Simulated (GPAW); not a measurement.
An input for GPAW 26.7.0 (LiNbO3 (R3c)):

```python
import json
import numpy as np
from gpaw.mpi import world
from gpaw.response.g0w0 import G0W0

gw = G0W0('full.gpw',
    filename='gw',
    kpts=[0, 9],
    bands=(30, 34),
    ecut=50,
    nbands=85,
    integrate_gamma='WS',
    ppa=True)
gw.calculate()
res = {mode: {k: v for k, v in r.items() if k != 'sigma_eskwn'}
       for mode, r in gw.all_results.items()}

if world.rank == 0:
    with open('result.json', 'w') as f:
        json.dump(res, f, default=lambda x: x.tolist())
```

```sh
mpirun -n 4 gpaw python run.py
```

The stored states that it reads are on a 4×4×4 mesh. It takes space group R3c (No. 161, trigonal). Conventional cell: a = 5.152 Å, b = 5.152 Å, c = 13.869 Å, α = 90.00°, β = 90.00°, γ = 120.00°. Li has 6 O at 2.07 to 2.24 Å nearest. Nb has 6 O at 1.88 to 2.13 Å nearest. Nearest to O lie 2 Nb at 1.88 to 2.13 Å and 2 Li at 2.07 to 2.24 Å. Farther neighbours and most contacts between anions are not listed.

Q: Estimate wall time and host memory on 4 MPI ranks of Intel Xeon Platinum 8488C (Sapphire Rapids), shared host.

It took 1.9 min; on shared hardware allow 56 s to 3.7 min. Peak host memory was 2.5 GiB.

The screening grows as filled bands × empty bands × pairs of k points, times the square of the screening basis for the matrix.

[Paths, hosts, dates, memory and timing lines, banners, echoed tables and standing remarks are left out of the program output.]

[Logs are printed without paths, hosts, clocks, repeated set-up lines and the standing remarks that a program may print on its own settings, such as how far it seeks lower states.]

[Runs of the session that timed out or met a known fault of the program may be left out.]

[Hosts, paths, dates, database ids (printed as entryN), source tags and the programs' standing remarks are cut or masked in the printed files.]
